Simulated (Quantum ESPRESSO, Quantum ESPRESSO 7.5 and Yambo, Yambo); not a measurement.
# How the form of the self-energy moves the gap of CF (chair-type functionalised monolayer)

Wanted: the gap of CF (chair-type functionalised monolayer) under several approximations, with cost.

Method: PBE and many-body steps on it, plane waves, in Quantum ESPRESSO 7.5 and Yambo 5.3.0.

**The experiments to reproduce.**

- Gap 3 eV: optical gap from absorption onset; lower bound for the real band gap; optical absorption spectroscopy; monolayer (highly fluorinated graphene on quartz, XeF2 at 70 C) (“Fluorographene: Two Dimensional Counterpart of Teflon”, 2010, arxiv:1006.3016).

### 1. Starting point

The cell holds 4 atoms: 2 C and 2 F. Cell: a = 2.607 Å, b = 2.607 Å, c = 15.000 Å, α = 90.0°, β = 90.0°, γ = 120.0°. Vacuum lies along c.

As a file:

```cif
data_structure
_symmetry_space_group_name_H-M 'P 1'
_symmetry_Int_Tables_number 1
_cell_length_a 2.6065
_cell_length_b 2.6065
_cell_length_c 15.0000
_cell_angle_alpha 90.000
_cell_angle_beta 90.000
_cell_angle_gamma 120.000
_cell_volume 88.26
loop_
_atom_site_label
_atom_site_type_symbol
_atom_site_fract_x
_atom_site_fract_y
_atom_site_fract_z
_atom_site_occupancy
C1 C 0.33333 0.66667 0.51639 1
C2 C 0.66667 0.33333 0.48361 1
F3 F 0.33333 0.66667 0.60785 1
F4 F 0.66667 0.33333 0.39215 1
```

The structure was relaxed with PBE. The runs that relaxed it are not among those shown.

### 2. Empty states on the mesh, 12×12×1 mesh, 242 bands

This step: Quantum ESPRESSO 7.5; DFT, PBE, plane waves, norm-conserving pseudopotentials.

The sums over transitions need many empty states on a uniform mesh; this step solves for them.

pw.in

```
&control
  calculation = 'nscf'
  prefix = 'x'
  outdir = 'o'
  pseudo_dir = 'pseudo'
/
&system
  ibrav = 0
  nat = 4
  ntyp = 2
  ecutwfc = 74.0
  nbnd = 242
  force_symmorphic = .true.
/
&electrons
  conv_thr = 1e-9
  electron_maxstep = 80
  diago_full_acc = .true.
  diago_thr_init = 5e-6
/
ATOMIC_SPECIES
  C 12.011 C.upf
  F 18.998 F.upf
CELL_PARAMETERS angstrom
  2.6065076832 0.0000000002 0.0000000000
  -1.3032538418 2.2573018687 0.0000000000
  0.0000000000 0.0000000000 15.0000000000
ATOMIC_POSITIONS crystal
  C 0.3333333333 0.6666666667 0.5163894685
  C 0.6666666667 0.3333333333 0.4836105315
  F 0.3333333333 0.6666666667 0.6078480406
  F 0.6666666667 0.3333333333 0.3921519594
K_POINTS automatic
  12 12 1 0 0 0
```

On the command line:

```bash
> OMP_NUM_THREADS=1 mpirun -n 8 pw.x -nk 4 -in pw.in > pw.out
```

What it wrote:

```text
Program PWSCF v.7.5 starts

     This program is part of the open-source Quantum ESPRESSO suite
     for quantum simulation of materials; please cite
         "P. Giannozzi et al., J. Phys.:Condens. Matter 21 395502 (2009);
         "P. Giannozzi et al., J. Phys.:Condens. Matter 29 465901 (2017);
         "P. Giannozzi et al., J. Chem. Phys. 152 154105 (2020);
     in publications or presentations arising from this work. More details at

     Atomic positions and unit cell read from directory:
     o/x.save/

     Message from routine setup:
[...]
k =-0.0000 0.1925 0.0000 (  6400 PWs)   bands (ev):

[...]
42.2683  43.0194  43.6043  43.9758  44.3399  44.5329  45.1608  45.2702
     [... 19 further rows ...]
   106.2380 107.1472 107.4800 107.5715 108.3913 108.4425 108.6423 108.9297
   109.2971 109.4931

          k =-0.0000 0.2887 0.0000 (  6392 PWs)   bands (ev):

     [... further k-points ...]

     highest occupied, lowest unoccupied level (ev):    -2.8997    0.2999

     XML data file, pseudopotentials, collected wavefunctions

=------------------------------------------------------------------------------=
   JOB DONE.
=------------------------------------------------------------------------------=
```

It took 41 s on 8 MPI ranks of Arm Neoverse V2, shared host; peak memory 0.95 GiB.

Numbers from this step:

```
gap                                                           : 3.200 eV
k of the valence top                                          : 0, 0, 0
k of the conduction bottom                                    : 0, 0, 0
least direct gap                                              : 3.200 eV
k points computed                                             : 19
lowest point of the top converged band, above the valence top : 109.0670 eV
```

On this mesh the gap is 3.200 eV.

The density comes from a self-consistent run that is not shown.

### 3. Conversion and set-up

This step: Yambo 5.3.0; conversion and set-up on PBE, plane waves, norm-conserving pseudopotentials.

The states are converted to the many-body program's format and the q mesh is built.

On the command line:

```bash
> (cd o/x.save; p2y > p2y.log; mv SAVE ../..); yambo > setup.log
```

What it wrote:

```text
 Yambo, version 5.3.0

 [02] CORE Variables Setup
 =========================

  [02.01] Unit cells
  ==================

  Cell kind             :  HCP
  Atoms in the cell     :  C  F
  number of C  atoms    :  2
  number of F  atoms    :  2

  List of atomic masses
  Mass of C     :  12.01100
  Mass of F     :  18.99800

  List of atomic coordinates    : [cc]
  C1       : -0.49824E-09   2.8438       14.638      order 1
  C2       :   2.46279   1.42189  13.70837  order 2
  F1       : -0.49824E-09   2.8438       17.230      order 3
[...]
rlu = crystal or reduced units; cc = cartesian coordinates; iku = interal k-units

 Q [ 1]         [rlu]:  0.000000  0.000000  0.000000
 Q [ 2]         [rlu]:  0.16362E-16  0.83333E-01   0.0000
 Q [ 3]         [rlu]:  0.32724E-16  0.16667       0.0000
[...]
Q [ 8]         [rlu]:  0.083333  0.083333  0.000000
 Q [ 9]         [rlu]:  0.083333  0.166667  0.000000
 Q [10]         [rlu]:  0.083333  0.250000  0.000000
     [... 7 further rows ...]
 Q [18]         [rlu]:  0.250000  0.333333  0.000000
 Q [19]         [rlu]:  0.333333  0.333333  0.000000

  [03.01] X indexes
  =================

   [03.01.01] Sigma indexes
   ========================

 [06] Game Over & Game summary
```

### 4. G0W0, Godby-Needs plasmon pole

Now the one-shot GW correction: screening in the RPA, then the self-energy of the levels asked for.

This step: G0W0 on PBE, plane waves, norm-conserving pseudopotentials.

gw2.in

```
HF_and_locXC
gw0
dyson
ppa
em1d
rim_cut
rim_w
RandQpts= 3000000
RandGvec= 100 RL
CUTGeo= "slab z"
RandGvecW= 9 RL
EXXRLvcs= 74 Ry
VXCRLvcs= 296 Ry
Chimod= "HARTREE"
% BndsRnXp
 1 | 118 |
%
NGsBlkXp= 13 Ry
% LongDrXp
 1 | 1 | 0 |
%
% GbndRnge
 1 | 118 |
%
DysSolver= "n"
ExtendOut
PPAPntXp= 27.21138 eV
% QPkrange
 1 | 1 | 10 | 13 |
%
```

On the command line:

```bash
> OMP_NUM_THREADS=1 mpirun -n 8 yambo -F gw2.in -J gw2 -C gw2 > gw2.log
```

What it wrote:

```text
 Yambo, version 5.3.0

 [02] CORE Variables Setup
 =========================

  [... cell, symmetries and grids as in the set-up ...]

  [02.05] Energies & Occupations
  ==============================

  [X] === General ===
  [X] Electronic Temperature                        :  0.000000  0.000000 [eV K]
  [X] Bosonic    Temperature                        :  0.000000  0.000000 [eV K]
  [X] Finite Temperature mode                       : no
  [X] El. density                                   :  0.24928E+24 [cm-3]
  [X] Fermi Level                                   : -2.899678 [eV]

  [X] === Gaps and Widths ===
  [X] Conduction Band Min                           :  3.199542 [eV]
  [X] Valence Band Max                              :  0.000000 [eV]
  [X] Filled Bands                                  :  11
  [X] Empty Bands                                   :   12  242
  [X] Direct Gap                                    :  3.199542 [eV]
  [X] Direct Gap localized at k                     :  1
  [X] Indirect Gap                                  :  3.199542 [eV]
  [X] Indirect Gap between kpts                     :  1  1
  [X] Last valence band width                       :  2.951580 [eV]
  [X] 1st conduction band width                     :  5.716030 [eV]

 [03] Transferred momenta grid and indexing
 ==========================================

 IBZ Q-points                                      :  19
 BZ  Q-points                                      :  144

 K/Q-points units:
 rlu = crystal or reduced units; cc = cartesian coordinates; iku = interal k-units

 Q [ 1]         [rlu]:  0.000000  0.000000  0.000000
 Q [ 2]         [rlu]:  0.16362E-16  0.83333E-01   0.0000
 Q [ 3]         [rlu]:  0.32724E-16  0.16667       0.0000
 Q [ 4]         [rlu]:  0.49086E-16  0.25000       0.0000
 Q [ 5]         [rlu]:  0.65449E-16  0.33333       0.0000
 Q [ 6]         [rlu]:  0.81811E-16  0.41667       0.0000
 Q [ 7]         [rlu]: -0.98173E-16 -0.50000       0.0000
 Q [ 8]         [rlu]:  0.083333  0.083333  0.000000
 Q [ 9]         [rlu]:  0.083333  0.166667  0.000000
 Q [10]         [rlu]:  0.083333  0.250000  0.000000
     [... 7 further rows ...]
 Q [18]         [rlu]:  0.250000  0.333333  0.000000
 Q [19]         [rlu]:  0.333333  0.333333  0.000000

 [04] Coloumb potential Random Integration (RIM)
 ===============================================

 Performing RIM of v_slab

  [04.01] RIM initialization
  ==========================

  * Diagonal components only detected *

  8 x (sBL volume)        :  0.023138 [a.u.]
  sBZ random points       :  3000000
  Points outside the sBZ  :  24000829
  RL volume               :  0.416489 [a.u.]
  Integrated volume       :  0.416474 [a.u.]

  [04.02] RIM integrals
  =====================

  Gamma point sphere radius             :  0.028821 [a.u.]
  Points outside the sphere             :  2398884
  [Int_sBZ(q=0) 1/q^2]*(Vol_sBZ)^(-1/3) =:  7.231728
                                 should be <:  7.795600

  Summary of Coulomb integrals for non-metallic bands |Q|[au] RIM/Bare

  Q [1] 0.100000E-4 0.927668 * Q [2] 0.122747 0.894934
  Q [8] 0.212604 0.985980 * Q [3] 0.245494 0.997451
  Q [9] 0.324757 1.008137 * Q [4] 0.368240 1.009127
  Q [13] 0.425207 1.008827 * Q [10] 0.442570 1.008502
  Q [5] 0.490987 1.007543 * Q [14] 0.535041 1.006705
  Q [11] 0.562496 1.006171 * Q [6] 0.613734 1.005297
  Q [17] 0.637811 1.004974 * Q [15] 0.649515 1.004796
  Q [12] 0.683425 1.004345 * Q [7] 0.736481 1.003856
  Q [18] 0.746640 1.003674 * Q [16] 0.766553 1.003479
  Q [19] 0.850415 1.002837
  Non-periodic chartesian directions : none
  Optical renormalization            :  28.34589 [au]
  Polarizability dimension           : length

 [05] Coloumb potential CutOffslab
 =================================

 Cut directionsZ
 Slab Cutoff:Z
 Symmetry test passed : yes

 [WARNING] [Xp] User bands 1-118 break level degeneracy

 [06] Dipoles
 ============

  [06.01] Setup: observables and procedures
  =========================================

[...]
X poles                                          :  100.0000 [o/o]
  RL vectors in the sum                            :   8359
  [r,Vnl] included                                 : yes
  Field direction                                  :  0.707107E-5  0.707107E-5   0.00000
  BZ energy Double Grid                            : no
  BZ energy DbGd points                            : 0
  BZ Q point size factor                           : -1.000000
  X Optical Averaged directions                    : none

 [08] Local Exchange-Correlation + Non-Local Fock
 ================================================

 [VXC] Plane waves :   51425
 [EXS] Plane waves :   6461

 QP @ state[ 1 ] K range:  1  1
 QP @ state[ 1 ] b range:  10  13

 [xc] Functional : Perdew, Burke & Ernzerhof(X)+Perdew, Burke & Ernzerhof(C)
 [xc] LIBXC used to calculate xc functional
  PP Number of Atomic Species                      :  2
  NLCC RL compoments                               :   51425
  PP Number of Atomic Species                      :  2
  NLCC RL compoments                               :   51425

 [xc] E_xc :  -12.71774 [Ha]
      E_xc :  -25.43549 [Ry]

  Local XC kind (lXC) : Perdew, Burke & Ernzerhof(X)+Perdew, Burke & Ernzerhof(C)
  Non-Local XC kind (nlXC) : Hartree-Fock

  Corrections @ K [1] :  [eV]
 <10|nlXC|10> = -24.47422 -0.18212E-16 <10|lXC|10> = -20.05994 -0.75527E-15
 <11|nlXC|11> = -24.47424 -0.35990E-17 <11|lXC|11> = -20.05994 -0.37763E-15
 <12|nlXC|12> = -10.10782 -0.15243E-17 <12|lXC|12> = -15.65776  0.18882E-15
 <13|nlXC|13> = -0.649544 -0.48034E-20 <13|lXC|13> = -1.860493  0.000000

 [09] Dyson equation: Newton solver
 ==================================

  [09.01] RIM-W interpolation
  ===========================

  [WARNING] RIM-W works only for 2D semiconductors with slab cutoff
  Found compatible q grid: 2D
  q_min[ 1 ]:  0.83333E-01  0.18268E-12   0.0000     [rlu]
   0.083333  0.041667  0.000000 [iku]
  q_min[ 2 ]:  0.16362E-16  0.83333E-01   0.0000     [rlu]
  -0.73834E-11  0.83333E-01   0.0000     [iku]
  G-vectors :   9
  G-vectors loaded:   65
  Number of interpolated frequencies:  2

  Evaluating coefficients q = 0
  Evaluating coefficients q = 0

  [09.02] RIM-W integrals
  =======================

  8 x (sBL volume)        :  0.023138 [a.u.]
  sBZ random points       :  3000000
  Points outside the sBZ  :  24000829
  RL volume               :  0.416489 [a.u.]
  Integrated volume       :  0.416474 [a.u.]

  [09.03] RIM integrals
  =====================

  Comparison between head Wc = W - v averages: < Wc > [au] RIM-W/RIM

   < -Wc [Q = 1] > 0.884376E-2 0.545883E-5 * < -Wc [Q = 2] > 0.002768 0.002704
   < -Wc [Q = 3] > 0.673989E-3 0.666599E-3 * < -Wc [Q = 4] > 0.258252E-3 0.256198E-3
   < -Wc [Q = 5] > 0.126314E-3 0.125650E-3 * < -Wc [Q = 6] > 0.714630E-4 0.712039E-4
   < -Wc [Q = 7] > 0.442830E-4 0.441648E-4 * < -Wc [Q = 8] > 0.929325E-3 0.918512E-3
   < -Wc [Q = 9] > 0.351247E-3 0.348340E-3 * < -Wc [Q = 10] > 0.164537E-3 0.163632E-3
   < -Wc [Q = 11] > 0.898351E-4 0.895016E-4 * < -Wc [Q = 12] > 0.542410E-4 0.540982E-4
   < -Wc [Q = 13] > 0.182530E-3 0.181560E-3 * < -Wc [Q = 14] > 0.102820E-3 0.102468E-3
   < -Wc [Q = 15] > 0.625603E-4 0.624146E-4 * < -Wc [Q = 16] > 0.403817E-4 0.403179E-4
   < -Wc [Q = 17] > 0.658901E-4 0.657463E-4 * < -Wc [Q = 18] > 0.436713E-4 0.436087E-4
   < -Wc [Q = 19] > 0.308189E-4 0.307915E-4

  Comparison between head Wc = W - v averages: < Wc > [au] RIM-W/RIM

   < -Wc [G = 1,G`=0] > 0.884376E-2 0.545883E-5 * < -Wc [G = 2,G`=0] >-0.692436E-3  0.00000
   < -Wc [G = 3,G`=0] >-0.692444E-3  0.00000 * < -Wc [G = 4,G`=0] > 0.202389E-4  0.00000
   < -Wc [G = 5,G`=0] > 0.202397E-4  0.00000 * < -Wc [G = 6,G`=0] > 0.132687E-4  0.00000
   < -Wc [G = 7,G`=0] > 0.132674E-4  0.00000 * < -Wc [G = 8,G`=0] >-0.257732E-5  0.00000
   < -Wc [G = 9,G`=0] >-0.257722E-5  0.00000

 [10] G0W0 (W PPA)
 =================

 [  GW  ] Bands range     :    1  118
 [GW/PPA] G damping       :  0.100000 [eV]

 QP @ state[ 1 ] K range:  1  1
 QP @ state[ 1 ] b range:  10  13

  Sc/G bands                                       :    1  118
  Sc/G damping                                     :  0.100000 ev
  Sc bands terminator                              : no
  Sx RL components                                 :   6461

  QP @ state[ 1 ] K range                          :  1  1
  QP @ state[ 1 ] b range                          :  10  13
  GF energies kind                                 : Perdew, Burke & Ernzerhof(X)+Perdew, Burke & Ernzerhof(C)
  GF WF`s kind                                     : Perdew, Burke & Ernzerhof(X)+Perdew, Burke & Ernzerhof(C)
  Xs energies kind                                 : Perdew, Burke & Ernzerhof(X)+Perdew, Burke & Ernzerhof(C)
  Xs WF`s kind                                     : Perdew, Burke & Ernzerhof(X)+Perdew, Burke & Ernzerhof(C)

 [14] Game Over & Game summary
```

Numbers from this step:

```
G0W0 gap on the points computed              : 6.914 eV
starting gap on the mesh                     : 3.200 eV
k of the valence top                         : 0, 0, 0
k of the conduction bottom                   : 0, 0, 0
least direct G0W0 gap on the computed points : 6.914 eV
Z at the valence top                         : 0.8380
Z at the conduction bottom                   : 0.8576
```

The gap on the mesh goes from 3.20 eV to 6.91 eV, a correction of +3.71 eV.

(Continued in part 2 of 2.)

[Paths, hosts, dates, memory and timing lines, banners, echoed tables and standing remarks are left out of the program output.]

[Logs are printed without paths, hosts, clocks, repeated set-up lines and the standing remarks that a program may print on its own settings, such as how far it seeks lower states.]

[Runs of the session that timed out or met a known fault of the program may be left out.]

[Hosts, paths, dates, database ids (printed as entryN), source tags and the programs' standing remarks are cut or masked in the printed files.]
